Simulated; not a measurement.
A series of runs on HfS3 (layers cut from the bulk crystal).

The cell holds 8 atoms: 6 S and 2 Hf. Cell: a = 4.992 Å, b = 3.539 Å, c = 34.800 Å, α = 90.0°, β = 90.0°, γ = 90.0°. It derives from HfS3. Vacuum lies along c.

```xyz
8
Lattice="4.9918 0.0000 0.0000 0.0000 3.5387 0.0000 0.0000 0.0000 34.8000" Properties=species:S:1:pos:R:3
S     2.3203    2.6540   14.4887
S     4.4126    2.6540   14.4890
Hf    3.3663    0.8847   16.0279
S     0.8705    0.8847   16.9180
S     3.3663    2.6540   17.8820
Hf    0.8705    2.6540   18.7721
S     4.8159    0.8847   20.3110
S     1.9165    0.8847   20.3113
```

The structure was relaxed with PBEsol-D3(BJ). The runs that relaxed it are not among those shown. Spin-orbit coupling is left out unless a run names it.

G0W0 on PBEsol, 4×4×1 mesh, PAW set soft_1 files, bands and screening cutoff raised together. Program: an electronic-structure code.

| run | 1000 / bands | G0W0 gap (eV) |
| --- | --- | --- |
| 818 bands, 67.5 eV | 1.222 | 2.012 |
| 465 bands, 45 eV | 2.151 | 1.949 |
| 113 bands, 13.5 eV | 8.85 | 2.123 |

Fit the values against 1000 / bands by a straight line and predict the withheld run, 239 bands, 27 eV (1000 / bands = 4.184). How good is the prediction?

Least squares: the means are x = 4.074 and y = 2.028 eV; Σ(x − x̄)(y − ȳ) = 0.6524 and Σ(x − x̄)² = 34.64, so the slope is 0.01883.

G0W0: 1.951 +0.01883 x eV, with an r.m.s. residual of 0.033 eV. It predicts 2.030 eV; the run gave 1.953 eV, a miss of −0.077 eV, 44 % of the range of the series. The form is too simple for this series.

With all rows in place the slope between neighbours lies between -0.06849 and +0.03642, so the series is no line and its intercept is not to be trusted.

Limits: not at the basis limit; coarse mesh for a sheet; no spin-orbit coupling.

[Paths, hosts, dates, memory and timing lines, banners, echoed tables and standing remarks are left out of the program output.]

Wall times in the study that this comes from, which may hold more runs than are used here (G0W0, PBEsol, HfS3, 8 atoms, k-mesh 4×4×1, cutoff 420 eV, contour deformation), all on 4 threads of Intel Xeon 6975P-C (Granite Rapids), shared host:

| empty bands | screening cutoff | wall time |
| --- | --- | --- |
| 421 | 45 eV | 2.1 min |
| 195 | 27 eV | 55 s |
| 69 | 13.5 eV | 38 s |
| 774 | 67.5 eV | 6.9 min |

[Logs are printed without paths, hosts, clocks, repeated set-up lines and the standing remarks that a program may print on its own settings, such as how far it seeks lower states.]

[Runs of the session that timed out or met a known fault of the program may be left out.]

[Cells called generated may have been cut or substituted from an entry of the Crystallography Open Database or the Materials Project.]

[Hosts, paths, dates, database ids (printed as entryN), source tags and the programs' standing remarks are cut or masked in the printed files.]
